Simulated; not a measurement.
# Angle-resolved view of trilayer T-SnO2, part 4 of 4

How far below the vacuum do the levels of trilayer T-SnO2 lie, and where along the normal do they sit?

DFT, r2SCAN, plane-wave PAW, default files, scalar-relativistic (the session's first sound run).

So far, ionisation potential, upper face (eV): step 3 (relaxation) 8.45; step 4 (layer-resolved bands, DOS and potential) 8.42.

### 5. With spin–orbit coupling

This step: DFT, r2SCAN, plane-wave PAW, default files, with spin-orbit coupling.

Spin–orbit coupling splits and shifts levels of heavy atoms, so the bands are solved again with spinors.

The input, input.yaml:

```yaml
crystal:
  lattice:
    - [3.2305756169, -3.0e-10, 0.0]
    - [-1.6152878082, 2.7977605532, 0.0]
    - [0.0, 0.0, 27.8221658511]
  atoms:
    - { symbol: O, position: [0.3333333333, 0.6666666667, 0.7201463087] }
    - { symbol: Sn, position: [0.0, 0.0, 0.6851977379] }
    - { symbol: O, position: [0.6666666667, 0.3333333333, 0.6502866122] }
    - { symbol: O, position: [0.6666666667, 0.3333333333, 0.5349061788] }
    - { symbol: Sn, position: [0.0, 0.0, 0.5] }
    - { symbol: O, position: [0.3333333333, 0.6666666667, 0.4650938212] }
    - { symbol: O, position: [0.3333333333, 0.6666666667, 0.3497133878] }
    - { symbol: Sn, position: [0.0, 0.0, 0.3148022621] }
    - { symbol: O, position: [0.6666666667, 0.3333333333, 0.2798536913] }
kpoints:
  mp_grid: { grid: [12, 12, 1] }
  band_path:
    path:
      - [0.3333333333333, 0.3333333333333, 0.0]
      - [0.0, 0.0, 0.0]
      - [0.5, 0.0, 0.0]
      - [0.3333333333333, 0.3333333333333, 0.0]
    npoints: 20
scf:
  occupations: { method: fermi_dirac, width: 0.02 }
  n_extra_bands: 18
hamiltonian:
  xc: r2scan
  pseudopotentials: { kind: paw_fr }
output:
  forces: true
  write_potential: true
  volumetric_format: []
  fatbands: true
magnetization:
  noncollinear: true
  spin_orbit: true
```

Command:

```bash
$ dft run input.yaml --threads 4 --pin off --max-ram 8192MiB --backend cpu --events-out ev --progress --plain --runs-dir out
```

Numbers of over 12 decimals in the logs are rounded to 6 here.

Log:

```text
[...]
non-collinear run that drives no moment, with spin-orbit: no starting moment large enough to seed its density (crystal.atoms[].spin), no starting occupations that ask for one, no magnetisation constraint and no magnetic field, so the semilocal B_xc is pinned to zero
Crystal: 9 atoms, lattice volume = 251.467 Å³
Basis set: ecut = 500 eV, 6347 PW (Γ), exchange–correlation on 96×96×864 points (64 copies of the dense FFT grid, shifted against one another)
Bands: 96, of which v1, the nominal top of the filled ones, is band 78 counted from 1 (77 counted from 0)
Symmetry: 12 space group operations + 12 with time reversal
[...]
k-points: 19 of 144
Projection manifold: j_resolved (fully-relativistic pseudo-atomic orbitals)
[...]
SCF iter   1: F=—  HF=-21503.334038 eV  |F-HF|=—  |Δ(HF+E_count)|=         —  Δρ=1.08e-1  dr2=3.11e1  dr2_τ=5.88e-1  dr2_m=0.00e0 (ungated)  ethr=3.10e-3  |M|=0.00e0 ∫|m|=0.00e0 μB  |m|>n=0.0e0 m-floor=0.0e0 τ_xc=0.0e0  β_m=0.30  ⟨swp⟩=9.1  Hψ=5277  notcnv=0  defer=26
[...]
spin=Noncollinear: Resta preconditioning applied to the charge; magnetization (m_x, m_y, m_z) channels mix plain (no charge-response kernel on spin).
SCF iter   2: F=—  HF=-21495.864354 eV  |F-HF|=—  |Δ(HF+E_count)|=    7.47e0  Δρ=4.39e-2  dr2=4.76e0  dr2_τ=9.60e-2  dr2_m=0.00e0 (ungated)  ethr=3.10e-3  |M|=0.00e0 ∫|m|=0.00e0 μB  |m|>n=0.0e0 m-floor=0.0e0 τ_xc=0.0e0  β_m=0.38  ⟨swp⟩=3.4  Hψ=2158  notcnv=0  defer=228
[...]
SCF iter   9: F=-21495.585869 eV  HF=-21495.585869 eV  |F-HF|=5.09e-9  |Δ(HF+E_count)|=   1.94e-7  Δρ=5.37e-6  dr2=5.59e-8  dr2_τ=1.94e-9  dr2_m=0.00e0 (ungated)  ethr=1.28e-10  |M|=0.00e0 ∫|m|=0.00e0 μB  |m|>n=0.0e0 m-floor=0.0e0 τ_xc=0.0e0  ⟨swp⟩=28.3  Hψ=9941  notcnv=0
SCF 1 converged in 9 iterations: F = -21495.585869 eV  dr2 = 5.59e-8
[...]
SCF converged after 9 iterations
Magnetization: |M| = 0.0000 μB,  M = (+0.0000, +0.0000, +0.0000) μB
Absolute magnetization: 0.0000 μB (∫|m|)
  site 0: m = (+0.0000, +0.0000, +0.0000) μB, |m| = 0.0000 μB  (R = 0.87 Å)
  site 1: m = (+0.0000, +0.0000, +0.0000) μB, |m| = 0.0000 μB  (R = 0.87 Å)
  site 2: m = (+0.0000, +0.0000, +0.0000) μB, |m| = 0.0000 μB  (R = 0.87 Å)
  site 3: m = (+0.0000, +0.0000, +0.0000) μB, |m| = 0.0000 μB  (R = 0.87 Å)
  site 4: m = (+0.0000, +0.0000, +0.0000) μB, |m| = 0.0000 μB  (R = 0.87 Å)
  site 5: m = (+0.0000, +0.0000, +0.0000) μB, |m| = 0.0000 μB  (R = 0.87 Å)
  site 6: m = (+0.0000, +0.0000, +0.0000) μB, |m| = 0.0000 μB  (R = 0.87 Å)
  site 7: m = (+0.0000, +0.0000, +0.0000) μB, |m| = 0.0000 μB  (R = 0.87 Å)
  site 8: m = (+0.0000, +0.0000, +0.0000) μB, |m| = 0.0000 μB  (R = 0.87 Å)
Free energy (F): -21495.585869 eV
[...]
Internal energy: -21495.585869 eV  (E = F + TS)
E sigma→0 (E₀):  -21495.585869 eV
Fermi energy:    0.313626 eV
[...]
--- Forces (eV/Å), atoms counted from 1 ---
  atom   1  O     -0.00000000     0.00000000    -0.00255270
  atom   2  Sn     0.00000000    -0.00000000     0.03385447
  atom   3  O      0.00000000    -0.00000000     0.01943275
  atom   4  O      0.00000000    -0.00000000    -0.01764501
  atom   5  Sn     0.00000000    -0.00000000     0.00000000
  atom   6  O     -0.00000000     0.00000000     0.01764501
  atom   7  O     -0.00000000     0.00000000    -0.01943275
  atom   8  Sn    -0.00000000     0.00000000    -0.03385447
  atom   9  O      0.00000000    -0.00000000     0.00255270
  max |Σ_I F_I| component: 8.67e-19 eV/Å
--- Band table (eV; the first three rows and the last of 19) ---
  k-point 0: bands = [... 74 lower, -1.8757, -1.8757, -1.6027, -1.6027, 1.6442, 1.6442, 1.9555, 1.9555, ... 14 higher]
  k-point 1: bands = [... 74 lower, -1.6295, -1.6295, -1.4294, -1.4294, 2.0420, 2.0420, 2.3157, 2.3157, ... 14 higher]
  k-point 2: bands = [... 74 lower, -1.4650, -1.4650, -1.2764, -1.2764, 2.9462, 2.9462, 3.1505, 3.1505, ... 14 higher]
  k-point 18: bands = [... 74 lower, -1.1870, -1.1870, -1.1748, -1.1748, 5.9253, 5.9253, 5.9356, 5.9356, ... 14 higher]
```

The job ended after 4.4 min (4 threads of Arm Neoverse V2, shared host; peak memory 3.2 GiB).

Numbers from this step:

* free energy: -21495.5859 eV
* Fermi energy: 0.3136 eV
* gap on the k-mesh: 2.716 eV
* gap on the path: 2.716 eV
* least direct gap on the path: 3.247 eV
* valence top on path: 0 eV
* upper vacuum level less the lowest empty level (Kohn–Sham affinity): 5.708 eV

Electronic bands along the path, in eV, zero at the valence-band maximum; v1 is the highest filled band, c1 the lowest empty one:

| point | v4 | v3 | v2 | v1 | c1 | c2 |
| --- | --- | --- | --- | --- | --- | --- |
| K | -0.12 | -0.12 | -0.10 | -0.10 | 7.00 | 7.00 |
| halfway | -0.23 | -0.23 | -0.07 | -0.07 | 5.48 | 5.48 |
| Γ | -0.80 | -0.80 | -0.53 | -0.53 | 2.72 | 2.72 |
| halfway | -0.31 | -0.31 | -0.13 | -0.13 | 5.00 | 5.00 |
| M | -0.30 | -0.30 | -0.13 | -0.13 | 6.02 | 6.02 |
| halfway | -0.17 | -0.17 | -0.05 | -0.05 | 6.53 | 6.53 |
| K | -0.12 | -0.12 | -0.10 | -0.10 | 7.00 | 7.00 |

Side by side:

| quantity | this run | base run | difference |
| --- | --- | --- | --- |
| ionisation potential, upper face (eV) | 8.4249 | 8.4246 | 3.0e-4 |
| upper vacuum level less the lowest empty level (Kohn–Sham affinity) (eV) | 5.7085 | 5.7124 | -0.00390 |
| gap on the k-mesh (eV) | 2.7164 | 2.7123 | 0.00418 |

The path shows an indirect gap of 2.72 eV (valence top between K and Γ, conduction bottom at Γ). The least direct gap is 3.25 eV.

### 6. Outcome

```yaml
ionisation_potential: 8.42 eV
electron_affinity_kohn_sham: 5.71 eV
```

The valence top of trilayer T-SnO2 lies 8.42 eV below the vacuum and the lowest empty level 5.71 eV without spin–orbit coupling (8.42 and 5.71 eV with it). The gap on the path is indirect, from a point between K and Γ to Γ; with spin–orbit coupling it is indirect, from a point between K and Γ to Γ, 2.72 eV. The scalar-relativistic gap is 0.10 eV wider than in the crystal as given, the usual direction, since the bands that disperse along the stacking narrow in few sheets; relaxation of the sheet may add to it. At 21.2 eV the valence spectrum has its highest listed peaks within 10.8 eV at 0.5 eV (O 2p), 1.4 eV (O 2p), 2.4 eV (O 2p), 3.2 eV (O 2p) and 4.0 eV (O 2p). At 1486.7 eV the valence spectrum has its highest listed peaks within 13 eV at 0.6 eV (O 2p), 1.4 eV (mixed, O 2p leading), 2.5 eV (mixed, O 2p leading), 4.0 eV (mixed, Sn 5p leading) and 6.3 eV (Sn 5s), and the deeper Sn 4d line at 20.3 eV is higher still (without the spin–orbit splitting that a measurement shows). The shell named is the one with most of the intensity, cross sections included, not always the one with most states there. With spin-orbit coupling on, the ionisation potential stays within 0.02 eV. The structure comes from a computed Materials Project entry, not from a measurement. The in-plane lattice is the parent's, not this functional's own, and band edges are sensitive to such strain. Semilocal functionals put filled localised shells such as Sn 4d too near the top of the filled states. The affinity uses the Kohn–Sham gap, which is too small, so the true affinity is lower and the true ionisation potential usually higher.

[Logs are printed without paths, hosts, clocks, repeated set-up lines and the standing remarks that a program may print on its own settings, such as how far it seeks lower states.]

[Hosts, paths, dates, database ids (printed as entryN), source tags and the programs' standing remarks are cut or masked in the printed files.]

[Maps of the electrostatic potential energy from the program leave out the sawtooth potential of an applied field or a dipole correction, so their vacuum need not be flat; work functions include it.]
